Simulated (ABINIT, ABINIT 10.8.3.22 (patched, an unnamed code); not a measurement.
# A GW chain in ABINIT: AlAs (F-43m)

Wanted: ground state, empty states, screening and self-energy for AlAs (F-43m).

Program: ABINIT 10.8.3.22 (patched build). Level of theory: LDA and many-body steps on it, plane waves. Results are calculated unless marked as measured.

**The experiments to reproduce.**

- Gap 3.018 eV: lowest direct gap at Gamma; earlier measurement quoted from literature, technique not stated; 300 K; bulk crystal (pure AlAs, literature value used as model input) (quoted in “Simultaneous Measurement of Mid-Infrared Refractive Indices in Thin-Film Heterostructures: Methodology and Results for GaAs/AlGaAs”, 2023, arxiv:2301.08293).

## Step 1: Set-up

It takes space group F-43m (No. 216, cubic). Conventional cell: a = 5.661 Å, b = 5.661 Å, c = 5.661 Å, α = 90.00°, β = 90.00°, γ = 90.00°. Nearest to Al lie 4 As at 2.45 Å. As has 4 Al at 2.45 Å nearest. Farther neighbours are not listed.

Coordinates:

```cif
data_structure
_symmetry_space_group_name_H-M 'P 1'
_symmetry_Int_Tables_number 1
_cell_length_a 4.0028
_cell_length_b 4.0028
_cell_length_c 4.0028
_cell_angle_alpha 60.000
_cell_angle_beta 60.000
_cell_angle_gamma 60.000
_cell_volume 45.35
loop_
_atom_site_label
_atom_site_type_symbol
_atom_site_fract_x
_atom_site_fract_y
_atom_site_fract_z
_atom_site_occupancy
Al1 Al 0.00000 0.00000 0.00000 1
As2 As 0.25000 0.25000 0.25000 1
```

The cell and positions come from the Crystallography Open Database and are kept as given unless a step says otherwise.

## Step 2: Ground state

This step: ABINIT 10.8.3.22 (patched build); DFT, LDA, plane waves, norm-conserving pseudopotentials.

The ground-state density comes first.

The input, run.abi:

```
acell 3*1.0 Angstrom
rprim 
  0.000000000000 2.830400000000 2.830400000000
  2.830400000000 0.000000000000 2.830400000000
  2.830400000000 2.830400000000 -0.000000000000
ntypat 2
znucl 13 33
natom 2
typat 1 2
xred 
  0.000000000000 0.000000000000 0.000000000000
  0.250000000000 0.250000000000 0.250000000000
pp_dirpath "pseudos"
pseudos "Al.upf, As.upf"
ecut 34
ngkpt 6 6 6
nshiftk 1
shiftk 0 0 0
kptopt 1
chksymbreak 0
nband 14
occopt 1
tolvrs 1e-10
nstep 60
prtwf 0
optforces 0
optstress 0
indata_prefix "in"
outdata_prefix "out"
tmpdata_prefix "tmp"
```

Started as:

```bash
$ abinit run.abi > log
```

Numbers of over 12 decimals in the logs are rounded to 6 here.

What it wrote:

```text
.Version 10.8.3.22 of ABINIT. v10.8.2 released Aug 2026.

 Symmetries : space group F-4 3 m (#216); Bravais cF (face-center cubic)
================================================================================
 Values of the parameters that define the memory need of the present run
     intxc =       0    ionmov =       0      iscf =       7    lmnmax =       6
     lnmax =       6     mgfft =      40  mpssoang =       3    mqgrid =    3001
     natom =       2  nloc_mem =       1    nspden =       1   nspinor =       1
    nsppol =       1      nsym =      24    n1xccc =    2501    ntypat =       2
    occopt =       1   xclevel =       1
-    mband =          14        mffmem =           1         mkmem =          16
       mpw =        2909          nfft =       64000          nkpt =          16
================================================================================
  Rough estimation (10% accuracy) of disk space for files :
================================================================================

--------------------------------------------------------------------------------
------------- Echo of variables that govern the present computation ------------
--------------------------------------------------------------------------------
 -outvars: echo values of preprocessed input variables --------
            acell      1.8897261259E+00  1.8897261259E+00  1.8897261259E+00 Bohr

      chksymbreak           0
             ecut      3.40000000E+01 Hartree
-          fftalg         112

              ixc       -1012
              kpt      0.00000000E+00  0.00000000E+00  0.00000000E+00
                       1.66666667E-01  0.00000000E+00  0.00000000E+00
                       3.33333333E-01  0.00000000E+00  0.00000000E+00
                       5.00000000E-01  0.00000000E+00  0.00000000E+00
                       1.66666667E-01  1.66666667E-01  0.00000000E+00
                       3.33333333E-01  1.66666667E-01  0.00000000E+00
                       5.00000000E-01  1.66666667E-01  0.00000000E+00
                      -3.33333333E-01  1.66666667E-01  0.00000000E+00
                      -1.66666667E-01  1.66666667E-01  0.00000000E+00
   [... 5 further rows ...]
                      -3.33333333E-01  3.33333333E-01  1.66666667E-01
                      -3.33333333E-01  5.00000000E-01  1.66666667E-01
         kptrlatt        6    0    0      0    6    0      0    0    6
          kptrlen      4.53850618E+01
P           mkmem          16
            natom           2
            nband          14
            ngfft          40      40      40
             nkpt          16
            nstep          60
             nsym          24
           ntypat           2
              occ      2.000000  2.000000  2.000000  2.000000  2.000000  2.000000
                       2.000000  2.000000  2.000000  0.000000  0.000000  0.000000
                       0.000000  0.000000
        optforces           0
        optstress           0
            prtwf           0
            rprim      0.0000000000E+00  2.8304000000E+00  2.8304000000E+00
[...]
spgroup         216

           tolvrs      1.00000000E-10

             xred      0.0000000000E+00  0.0000000000E+00  0.0000000000E+00
[...]
znucl       13.00000   33.00000

================================================================================

 chkinp: Checking input parameters for consistency.

================================================================================
== DATASET  1 ==================================================================
-   mpi_nproc: 1, omp_nthreads: -1 (-1 if OMP is not activated)

--- !DatasetInfo
iteration_state: {dtset: 1, }
dimensions: {natom: 2, nkpt: 16, mband: 14, nsppol: 1, nspinor: 1, nspden: 1, mpw: 2909, }
cutoff_energies: {ecut:  34.0, pawecutdg:  -1.0, }
electrons: {nelect:   1.80000000E+01, charge:   0.00000000E+00, occopt:   1.00000000E+00, tsmear:   1.00000000E-02, }

 Real(R)+Recip(G) space primitive vectors, cartesian coordinates (Bohr,Bohr^-1):
 R(1)=  0.0000000  5.3486808  5.3486808  G(1)= -0.0934810  0.0934810  0.0934810
 R(2)=  5.3486808  0.0000000  5.3486808  G(2)=  0.0934810 -0.0934810  0.0934810
 R(3)=  5.3486808  5.3486808  0.0000000  G(3)=  0.0934810  0.0934810 -0.0934810
 Unit cell volume ucvol=  3.0603426E+02 bohr^3
 Angles (23,13,12)=  6.00000000E+01  6.00000000E+01  6.00000000E+01 degrees

 getcut: wavevector=  0.0000  0.0000  0.0000  ngfft=  40  40  40
         ecut(hartree)=     34.000   => boxcut(ratio)=   2.01462

--- Pseudopotential description ------------------------------------------------
- Al Generated using ONCVPSP code by D. R. Hamann
- 13.00000   3.00000  180309                  znucl, zion, pspdat
12 -1012 2 -1 1854                            pspcod,pspxc,lmax,lloc,mmax
     nproj     2     2     2
  pspatm : epsatm=    0.57439143
         --- l  ekb(1:nproj) -->
[...]
pspatm: atomic psp has been read  and splines computed

- As Generated using ONCVPSP code by D. R. Hamann
- 33.00000  15.00000  180309                  znucl, zion, pspdat
12 -1012 2 -1 1326                            pspcod,pspxc,lmax,lloc,mmax
     nproj     2     2     2
  pspatm : epsatm=   28.05037194
         --- l  ekb(1:nproj) -->
[...]
2   -9.901684   -4.018623
 pspatm: atomic psp has been read  and splines computed

   5.15245741E+02                                ecore*ucvol(ha*bohr**3)
--------------------------------------------------------------------------------

_setup2: Arith. and geom. avg. npw (full set) are    2900.005    2899.988

================================================================================

--- !BeginCycle
iteration_state: {dtset: 1, }
solver: {iscf: 7, nstep: 60, nline: 4, wfoptalg: 0, }
tolerances: {tolvrs: 1.00E-10, }

     iter   Etot(hartree)      deltaE(h)  residm     vres2
 ETOT  1  -107.46170568116    -1.075E+02 1.423E+00 2.177E+01
 ETOT  2  -108.35627685261    -8.946E-01 5.245E-02 3.720E+01
 ETOT  3  -108.36269989926    -6.423E-03 8.683E-03 6.991E+00
 ETOT  4  -108.36414795228    -1.448E-03 4.280E-03 2.029E-02
 ETOT  5  -108.36415183941    -3.887E-06 3.374E-03 2.601E-03
 ETOT  6  -108.36415220582    -3.664E-07 1.154E-03 6.093E-04
 ETOT  7  -108.36415231861    -1.128E-07 1.252E-03 8.411E-06
 ETOT  8  -108.36415232017    -1.559E-09 2.823E-04 3.489E-08
 ETOT  9  -108.36415232018    -1.316E-11 2.588E-04 1.782E-10
 ETOT 10  -108.36415232018     1.990E-12 5.482E-05 4.197E-13

 At SCF step   10       vres2   =  4.20E-13 < tolvrs=  1.00E-10 =>converged.

--- !ResultsGS
iteration_state: {dtset: 1, }
comment   : Summary of ground state results
lattice_vectors:
- [  0.0000000,   5.3486808,   5.3486808, ]
- [  5.3486808,   0.0000000,   5.3486808, ]
- [  5.3486808,   5.3486808,  -0.0000000, ]
lattice_lengths: [   7.56418,    7.56418,    7.56418, ]
lattice_angles: [ 60.000,  60.000,  60.000, ] # degrees, (23, 13, 12)
lattice_volume:   3.0603426E+02
convergence: {deltae:  1.990E-12, res2:  4.197E-13, residm:  5.482E-05, diffor:  0.000E+00, }
etotal    :  -1.08364152E+02
entropy   :   0.00000000E+00
fermie    :   1.36295806E-01
cartesian_stress_tensor: null
pressure_GPa: null
xred      :
- [  0.0000E+00,   0.0000E+00,   0.0000E+00, Al]
- [  2.5000E-01,   2.5000E-01,   2.5000E-01, As]
cartesian_forces: null
force_length_stats: {min: null, max: null, mean: null, }

 Integrated electronic density in atomic spheres:
 ------------------------------------------------
 Atom  Sphere_radius  Integrated_density
    1        2.00000          0.89766213
    2        2.00000         12.43672547
================================================================================

 ----iterations are completed or convergence reached----

 Mean square residual over all n,k,spin=   37.836E-08; max=  54.819E-06
 reduced coordinates (array xred) for    2 atoms
       0.000000000000      0.000000000000      0.000000000000
       0.250000000000      0.250000000000      0.250000000000
 rms dE/dt=  0.0000E+00; max dE/dt=  0.0000E+00; dE/dt below (all hartree)
    1       0.000000000000      0.000000000000      0.000000000000
    2       0.000000000000      0.000000000000      0.000000000000

 cartesian coordinates (angstrom) at end:
    1      0.000000     0.000000     0.000000
    2      1.415200     1.415200     1.415200
 length scales=  1.889726125908  1.889726125908  1.889726125908 bohr
              =  1.000000000000  1.000000000000  1.000000000000 angstroms
 prteigrs : about to open file out_EIG
 Fermi (or HOMO) energy (hartree) =   0.13630   Average Vxc (hartree)=  -0.35131
 Eigenvalues (hartree) for nkpt=  16  k points:
 kpt#   1, nband= 14, wtk=  0.00463, kpt=  0.0000  0.0000  0.0000 (reduced coord)
  -1.13540   -1.13540   -1.13540   -1.13497   -1.13497   -0.30167    0.13630    0.13630
   0.13630    0.20372    0.29299    0.29299    0.29299    0.45382
 prteigrs : prtvol=0 or 1, do not print more k-points.

--- !EnergyTerms
iteration_state     : {dtset: 1, }
comment             : Components of total free energy in Hartree
kinetic             :  7.68045995159481E+01
hartree             :  3.74650109435326E+01
xc                  : -2.44878598187594E+01
Ewald energy        : -5.35193629854688E+01
psp_core            :  1.68362112340725E+00
local_psp           : -9.59838251924779E+01
non_local_psp       : -5.03263359063583E+01
total_energy        : -1.08364152320176E+02
total_energy_eV     : -2.94873880400264E+03
band_energy         : -1.16408671593745E+01

== END DATASET(S) ==============================================================
================================================================================

 -outvars: echo values of variables after computation  --------
           etotal     -1.0836415232E+02
            nband          14
             nkpt          16
          spgroup         216
 [... the other variables as echoed above ...]

 Calculation completed.
```

Elapsed: 16 s, on 1 MPI rank of Arm Neoverse V2, shared host; peak memory 0.07 GiB.

This step gave:

```
total energy               : -2948.7388 eV
gap                        : 1.351 eV
k of the valence top       : 0, 0, 0
k of the conduction bottom : 0.5, 0.5, 0
least direct gap           : 1.835 eV
```

The gap is indirect, with the least direct gap 0.48 eV higher.

(Part 1 of 3 ends here.)

[Paths, hosts, dates, memory and timing lines, banners, echoed tables and standing remarks are left out of the program output.]

[Logs are printed without paths, hosts, clocks, repeated set-up lines and the standing remarks that a program may print on its own settings, such as how far it seeks lower states.]

[Runs of the session that timed out or met a known fault of the program may be left out.]

[Hosts, paths, dates, database ids (printed as entryN), source tags and the programs' standing remarks are cut or masked in the printed files.]

[G0W0 gaps are taken among the corrected bands and points alone; a level outside them can change the order at an edge.]

[Where the unnamed code stands beside ABINIT at settings called matched, ABINIT's density can come from a denser mesh and the files from another edition; pairs whose starting gaps differed by over 0.03 eV were left out, so agreement reads better than it is.]
